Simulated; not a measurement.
# Al_i (6-fold void) (0) in a 72-atom cell of AlGaN2 (P3m1), part 2 of 2

Wanted: the geometry of Al_i (6-fold void) at charge 0 in AlGaN2 (P3m1), and the states that it brings. We take a cell of 72 host atoms with 1 Al put in.

Plane-wave PAW DFT, PBEsol and r2SCAN; relaxation and single points of a defect supercell.

So far: Set-up; Relaxation, PBEsol.

**2. Relaxation, PBEsol (continued)**

Level of this step: plane-wave PAW DFT, PBEsol; relaxation of all atoms of a defect supercell.

Relaxation path:

```csv
step,energy less that of the first step (eV),largest force component (eV/Å)
1,0.0000,9.3437
2,-6.3732,3.2605
3,-8.9301,1.6914
4,-9.6771,0.7356
5,-9.9192,0.4174
6,-9.9778,0.6310
7,-10.0807,0.2418
8,-10.1857,0.3583
9,-10.2167,0.4689
10,-10.1975,0.4328
11,-10.1211,1.6928
12,-10.2543,0.0882
13,-10.2562,0.0415
14,-10.2562,0.0340
15,-10.2572,0.0096
```

Relaxation steps 10, 11 were tried and not accepted.

The atoms that moved most (Å, from the sites as typed, ahead of the random displacement, the mean shift of all atoms taken out):

```csv
atom,dx,dy,dz,length
Al73,-0.441,-0.246,-0.372,0.627
N11,0.090,-0.087,-0.484,0.500
Al37,0.215,0.126,-0.419,0.487
N3,-0.024,0.124,-0.464,0.481
Ga2,-0.084,0.046,0.379,0.391
N36,0.128,0.077,0.357,0.387
Ga10,-0.002,-0.080,0.371,0.379
N40,0.078,0.048,-0.341,0.353
```

The largest force component ends at 0.0096 eV/Å, within the tolerance of 0.02 eV/Å. The energy fell by 10.26 eV, counted from the randomly displaced start.

Neighbours of Al73 at the end:

```csv
atom,distance (Å)
N11,1.922
N3,1.925
N51,2.056
Ga10,2.354
Ga2,2.360
Al37,2.385
Al13,2.484
Al5,2.489
```

**3. Single point**

Defect states can disperse in a cell of this size, so the energy is taken again at a 2×2×2 shifted mesh, on the relaxed structure. This run also reports how far each state near the gap is spread, and the spin density at the nuclei.

The sampling is now a 2×2×2 shifted mesh.

Contents of q0_M1.point/input.yaml:

```yaml
crystal:
  checkpoint: "../q0_M1.relax.run"
  host: checkpoint
basis:
  ecutwfc: 420
  xc_grid: 2
hamiltonian:
  xc: pbesol
kpoints:
  mp_grid: { grid: [2, 2, 2], shift: [0.5, 0.5, 0.5] }
magnetization:
  spin_polarized: true
  initial_magnetization: 1
  spin_locking: { lock_magnetization: hard }
scf:
  occupations: { method: fermi_dirac, width: 0.01 }
  max_iter: 80
output:
  forces: true
  eigenvalues: true
  charged_corrections:
    epsilon: [5.11, 5.11, 5.28]
    static_epsilon: [9.11, 9.11, 10.27]
    defect_position: [0.209209, 0.271271, 0.152244]
  eigenstates: { localisation: true }
  populations: true
  efg: {}
checkpoint:
  read: "../q0_M1.relax.run"
  write: "../q0_M1.point.run"
  compress: false
  write_wavefunctions: false
  write_every: 100000
```

Run with:

```sh
dft run input.yaml --threads 4 --pin off --max-ram 7536MiB --backend cpu --events-out ev --progress --plain --runs-dir out
```

Numbers of over 12 decimals in the logs are rounded to 6 here.

The program printed:

```text
[...]
crystal.checkpoint: the structure is that of <dir>, a `relax` run, at its step 15: its result, under pbesol at a charge of 0 e; 73 atoms read, 0 with a starting moment; crystal.structure_sha256 for this input is
[...]
Crystal: 73 atoms, lattice volume = 786.622 Å³
Basis set: ecut = 420 eV, 15335 PW (Γ), exchange–correlation on 128×128×144 points (8 copies of the dense FFT grid, shifted against one another)
Bands: 309, of which v1, the nominal top of the filled ones, is band 236 counted from 1 (235 counted from 0)
Symmetry: 1 space group operations
[...]
k-points: 4 of 8 (time reversal used)
[...]
Stability of the state it starts from, as read at its close in the collinear treatment: not read negative (Ritz values of 1 − χ₀K, real part plus size of imaginary part, from 1.1 to 1.3, by its mixing steps under no symmetry); [...]
Starting moments: Σ|m| = 1 μB on 73 of 73 sites; this step starts from the density that it was given
[...]
iter 1 solved again at ethr=7.20e-6 eV; its pass at ethr=3.10e-3 eV (dr2=3.39e-2 eV) is discarded
[...]
SCF iter   8: F=-91034.319861 eV  HF=-91034.319861 eV  |F-HF|=2.39e-9  |Δ(HF+E_count)|=  1.89e-10  Δρ=6.81e-7 (↑6.81e-7 ↓6.54e-7)  dr2=1.08e-8  dr2_m=2.16e-10  M=1.000 μB ∫|m|=1.102 μB  ethr=2.12e-11  ⟨swp⟩=6.0  Hψ=7824  notcnv=0
SCF 1 converged in 8 iterations: F = -91034.319861 eV  dr2 = 1.08e-8
[...]
SCF converged after 8 iterations
[...]
Magnetization: 1.0000 μB (236.0000 up, 235.0000 down)
Absolute magnetization: 1.0898 μB (∫|ρ↑−ρ↓|, with the PAW one-centre terms)
[...]
Per-site moments (μB) at R_I (Å): [(0.00149565, 0.760419), (0.043754, 0.798540), (0.067369, 0.783831), [... 70 left out ...]
Free energy (F): -91034.319861 eV
[...]
Internal energy: -91034.319861 eV  (E = F + TS)
E sigma→0 (E₀):  -91034.319861 eV
Fermi energy:    11.926743 (↑ 12.057536, ↓ 11.468275) eV
[...]
--- Forces (eV/Å), atoms counted from 1 ---
  atom   1  Al     0.00901074    -0.02850675     0.02965282
  atom   2  Ga     0.06045303    -0.03802621     0.02977817
  atom   3  N     -0.09636320     0.02278158    -0.02836453
  [... 6 atoms left out ...]
  atom  10  Ga    -0.00309997     0.05799242     0.08217398
  atom  11  N     -0.00865702    -0.00730833    -0.00747629
  [... 22 atoms left out ...]
  atom  34  Ga     0.04439932     0.01556273     0.00679407
  [... 1 atom left out ...]
  atom  36  N     -0.01598389    -0.01781877    -0.03523942
  atom  37  Al     0.02973700    -0.03114278     0.00216576
  [... 12 atoms left out ...]
  atom  50  Ga    -0.02716825    -0.02108919     0.01796209
  atom  51  N      0.02333698     0.04716805     0.04680320
  [... 21 atoms left out ...]
  atom  73  Al    -0.03154814    -0.06108912    -0.06315918
  max |Σ_I F_I| component: 7.31e-5 eV/Å
--- PAW observables at the nuclei: V_zz in 10²¹ V/m², potentials from the cell's mean, atoms counted from 1 ---
  [... 2 lines on atoms farther from the defect left out ...]
  atom   2  Ga V_zz =    +8.748761   η = 0.4557   by run symmetry: allowed
            electrostatic potential = -4134.098484 V   contact ρ = 187044.544479 e/Å³   contact ρ_s (e/Å³): all electrons +7.839520, valence +7.752696
  atom   3  N  V_zz =    -2.888846   η = 0.0802   by run symmetry: allowed
[...]
atom  10  Ga V_zz =    +8.268888   η = 0.5546   by run symmetry: allowed
[...]
atom  11  N  V_zz =    -2.973348   η = 0.0622   by run symmetry: allowed
[...]
atom  34  Ga V_zz =    +4.667608   η = 0.5845   by run symmetry: allowed
[...]
atom  36  N  V_zz =    -3.700097   η = 0.1278   by run symmetry: allowed
[...]
atom  37  Al V_zz =    -2.886188   η = 0.4418   by run symmetry: allowed
[...]
atom  50  Ga V_zz =    +9.699431   η = 0.1093   by run symmetry: allowed
[...]
atom  51  N  V_zz =    -1.125638   η = 0.4479   by run symmetry: allowed
[...]
atom  73  Al V_zz =    +5.216872   η = 0.6961   by run symmetry: allowed
[...]
--- Band table (eV; the first three rows and the last of 8) ---
[...]
[... further k-points left out ...]
--- Löwdin populations: 73 sites ---
  site symbol       q [e]    m [muB]
     0     Al      1.8964     0.0093
     1     Ga     12.4922     0.1857
     2      N      5.9710     0.0902
  [... 6 atoms left out ...]
     9     Ga     12.5019     0.1906
    10      N      5.9730     0.0908
  [... 22 atoms left out ...]
    33     Ga     12.2540     0.0021
  [... 1 atom left out ...]
    35      N      5.8003     0.0376
    36     Al      1.9021     0.0068
  [... 12 atoms left out ...]
    49     Ga     12.2786    -0.0020
    50      N      5.8913    -0.0010
  [... 21 atoms left out ...]
    72     Al      2.3594     0.0775
  spilling = 0.004195 (of n_electrons = 471.000000)
```

The job ended after 2.2 min (4 threads of Arm Neoverse V2, shared host; peak memory 4.8 GiB; 8.9 min of CPU time).

Under PBEsol at a 2×2×2 shifted mesh the largest force component on this structure is 0.10 eV/Å.

From eigenstates.tsv, first k-point; energies on the run's zero. The participation number counts the atoms that a state is spread over, of 73; bands count from 0.

```csv
spin,band,energy (eV),occupation,participation,largest share on,share
down,229,8.105,1.00,28.3,N36,0.09
down,230,8.168,1.00,37.1,N3,0.06
down,231,8.193,1.00,40.2,N11,0.05
down,232,8.333,1.00,31.0,N15,0.07
down,233,8.412,1.00,27.5,N36,0.11
down,234,10.878,1.00,10.4,Al73,0.20
down,235,12.135,0.00,13.9,Ga10,0.15
down,236,12.665,0.00,45.8,Al73,0.06
down,237,12.923,0.00,55.7,Al73,0.04
down,238,13.244,0.00,46.8,Al53,0.05
down,239,13.342,0.00,51.9,Ga50,0.06
up,230,8.147,1.00,38.5,N8,0.06
up,231,8.167,1.00,40.9,N52,0.04
up,232,8.311,1.00,30.8,N15,0.07
up,233,8.385,1.00,31.2,N36,0.09
up,234,10.685,1.00,10.5,Al73,0.19
up,235,11.797,1.00,12.7,Ga10,0.15
up,236,12.611,0.00,43.3,Al73,0.06
up,237,12.901,0.00,56.6,Al73,0.04
up,238,13.207,0.00,46.5,Al13,0.05
up,239,13.302,0.00,50.9,Ga50,0.06
up,240,13.398,0.00,57.2,Al73,0.03
```

Under PBEsol at the first k-point of a 2×2×2 shifted mesh, the highest filled state is spin up, spread over 13 of 73 atoms, and the lowest empty one, 0.34 eV above it, is spin down, spread over 14 of 73 atoms.

Löwdin populations of the atoms near the centre, and their excess over far atoms of the same element, which can also hold differences between inequivalent host sites (the log counts sites from 0):

```csv
atom,distance from the centre (Å),electrons,excess
Al73,0.63,2.359,0.456
Ga2,2.02,12.492,0.227
Ga10,2.03,12.502,0.236
N3,2.05,5.971,0.099
N11,2.07,5.973,0.101
N36,2.32,5.800,-0.071
Al37,2.34,1.902,-0.002
N51,2.66,5.891,0.020
```

The largest moments in the atoms' spheres: N11 0.07, N3 0.07, N4 0.05, Ga10 0.04, Ga2 0.04, N12 0.04 μB.

Isotropic hyperfine couplings from the contact spin densities (Fermi contact term with core polarisation, no dipolar part), the largest:

```csv
atom,isotope,distance from the centre (Å),contact spin density (e/Å³),A (MHz)
Ga10,69Ga,2.03,8.09,1290.5
Ga2,69Ga,2.02,7.84,1249.8
Al73,27Al,0.63,-0.239,-41.3
N3,14N,2.05,0.619,29.7
N11,14N,2.07,0.616,29.5
Ga22,69Ga,6.26,0.145,23.1
N4,14N,3.08,0.480,23.0
N12,14N,3.07,0.444,21.3
Ga62,69Ga,5.86,0.0809,12.9
N44,14N,3.73,0.261,12.5
```

**4. Single point on the relaxed structure, r2SCAN**

r2SCAN on the same structure is run to see how far the result rests on the functional, though not on the errors that semilocal functionals share; the sampling changes too, to one point at (¼, ¼, ¼), so differences hold both changes.

The sampling is now one point at (¼, ¼, ¼).

Contents of q0_M1.r2scan/input.yaml:

```yaml
crystal:
  checkpoint: "../q0_M1.relax.run"
  host: checkpoint
basis:
  ecutwfc: 500
  xc_grid: 2
hamiltonian:
  xc: r2scan
kpoints:
  mp_grid: { grid: [1, 1, 1], shift: [0.25, 0.25, 0.25] }
magnetization:
  spin_polarized: true
  initial_magnetization: 1
  spin_locking: { lock_magnetization: hard }
scf:
  occupations: { method: fermi_dirac, width: 0.01 }
  max_iter: 80
output:
  forces: true
  eigenvalues: true
  charged_corrections:
    epsilon: [5.11, 5.11, 5.28]
    static_epsilon: [9.11, 9.11, 10.27]
    defect_position: [0.209209, 0.271271, 0.152244]
checkpoint:
  write: "../q0_M1.r2scan.run"
  compress: false
  write_wavefunctions: false
  write_every: 100000
```

The program printed:

```text
[...]
Warning: This run holds its total moment fixed (magnetization.spin_locking.lock_magnetization: hard) and mixes its density by anderson or broyden (scf.mixing.algorithm, typed or taken by auto). [...]
[...]
Crystal: 73 atoms, lattice volume = 786.622 Å³
Basis set: ecut = 500 eV, 20017 PW (Γ), exchange–correlation on 144×144×150 points (8 copies of the dense FFT grid, shifted against one another)
Bands: 309, of which v1, the nominal top of the filled ones, is band 236 counted from 1 (235 counted from 0)
Symmetry: 1 space group operations
[...]
k-points: 1
[...]
Starting moments: Σ|m| = 1 μB on 73 of 73 sites
[...]
Free energy (F): -92419.945440 eV
[...]
Internal energy: -92419.945440 eV  (E = F + TS)
E sigma→0 (E₀):  -92419.945440 eV
Fermi energy:    12.225469 (↑ 12.449603, ↓ 11.809107) eV
[...]
--- Forces (eV/Å), atoms counted from 1 ---
  atom   1  Al     0.00542233    -0.01082416    -0.12646757
  atom   2  Ga    -0.09991915     0.10941017     0.00100275
  atom   3  N     -0.06195803     0.02069291    -0.07938939
  [... 6 atoms left out ...]
  atom  10  Ga     0.03916830    -0.14430318     0.01087836
  atom  11  N     -0.00099198    -0.05974065    -0.07145957
  [... 22 atoms left out ...]
  atom  34  Ga    -0.01242787    -0.01220648     0.09628258
  [... 1 atom left out ...]
  atom  36  N      0.04223654     0.01689885     0.15474640
  atom  37  Al    -0.13114993    -0.08083281     0.02117192
  [... 12 atoms left out ...]
  atom  50  Ga     0.06914167     0.04334335     0.06508957
  atom  51  N      0.04052660     0.02151851    -0.04100491
  [... 21 atoms left out ...]
  atom  73  Al     0.07126636     0.03429651    -0.17468316
  max |Σ_I F_I| component: 4.80e-2 eV/Å
--- Band table (eV) ---
[...]
[key lines of the parts left out:]
SCF converged after 15 iterations
Magnetization: 1.0000 μB (236.0000 up, 235.0000 down)
```

It took 75 s on 4 threads; peak memory 3.4 GiB.

Under r2SCAN at one point at (¼, ¼, ¼) the largest force component on this structure is 0.19 eV/Å, so it isn't at rest in these settings. Filled and empty levels lie 0.76 eV apart, against 0.34 eV under PBEsol at the same k-points.

The largest moments in the atoms' spheres: N11 0.08, N3 0.08, Ga10 0.05, Ga2 0.05, N4 0.05, N12 0.04 μB.

From the caveats of place-levels on the PBEsol run of this state at a 2×2×2 shifted mesh, each cut to its opening words:

- charge 0 (1 μB): a band-filling correction moves a carrier to the host's band edge, which changes its energy by -0.107 eV
- charge 0 (1 μB): its displacements don't fall off away from the defect: farther atoms stand 0.032 Å off the host's places

**5. Results**

```
charge                                                                 : 0
total moment                                                           : 1.00 μB, locked in the input
energy gained in the first finished relaxation of this state as set up : 10.26 eV, from the start as set up
largest displacement from the places given at the start (PBEsol)       : 0.63 Å
neighbours of Al73 (PBEsol)                                            : N 1.92, N 1.93, N 2.06, Ga 2.35, Ga 2.36, Al 2.39 Å
highest filled state at the first k-point                              : spin up, spread over 13 of 73 atoms
lowest empty state at the first k-point                                : 0.34 eV above it, spin down, spread over 14 of 73 atoms
```

At charge 0 the cell relaxes by 10.26 eV from its start (a figure that depends in part on that start) in its first finished relaxation; after the last one (PBEsol) atoms stand up to 0.63 Å from the places given at the start; at the first k-point the highest filled state is spread over 13 of 73 atoms and the lowest empty one lies 0.34 eV above it. place-levels (PBEsol) holds charge 0 at 1 μB, and puts (+1/0) at 3.26 eV (with band filling) above the valence top, with a gap of 2.82 eV. The energy fell by 10.257 eV from the randomly displaced start; against the sites as typed, Al73 ends farthest off, by 0.63 Å, once the mean shift is taken out. Al73 ends 0.63 Å from where it was put, so the defect's name tells the start alone. Under PBEsol at a 2×2×2 shifted mesh, the place-levels run that reads this state adds a band-filling term of -0.11 eV, which it does where it finds carriers beyond a band edge of the host. What this leaves open: PBEsol makes the gap too small and tends to spread out bound carriers.

[Logs are printed without paths, hosts, clocks, repeated set-up lines and the standing remarks that a program may print on its own settings, such as how far it seeks lower states.]

[Hosts, paths, dates, database ids (printed as entryN), source tags and the programs' standing remarks are cut or masked in the printed files.]

[A defect's name tells the site on which it was built; relaxed atoms can leave that site.]

[For some hosts the program warned that the k-mesh of the response run may be too coarse for force constants and the static dielectric constant; such warnings are not shown here.]
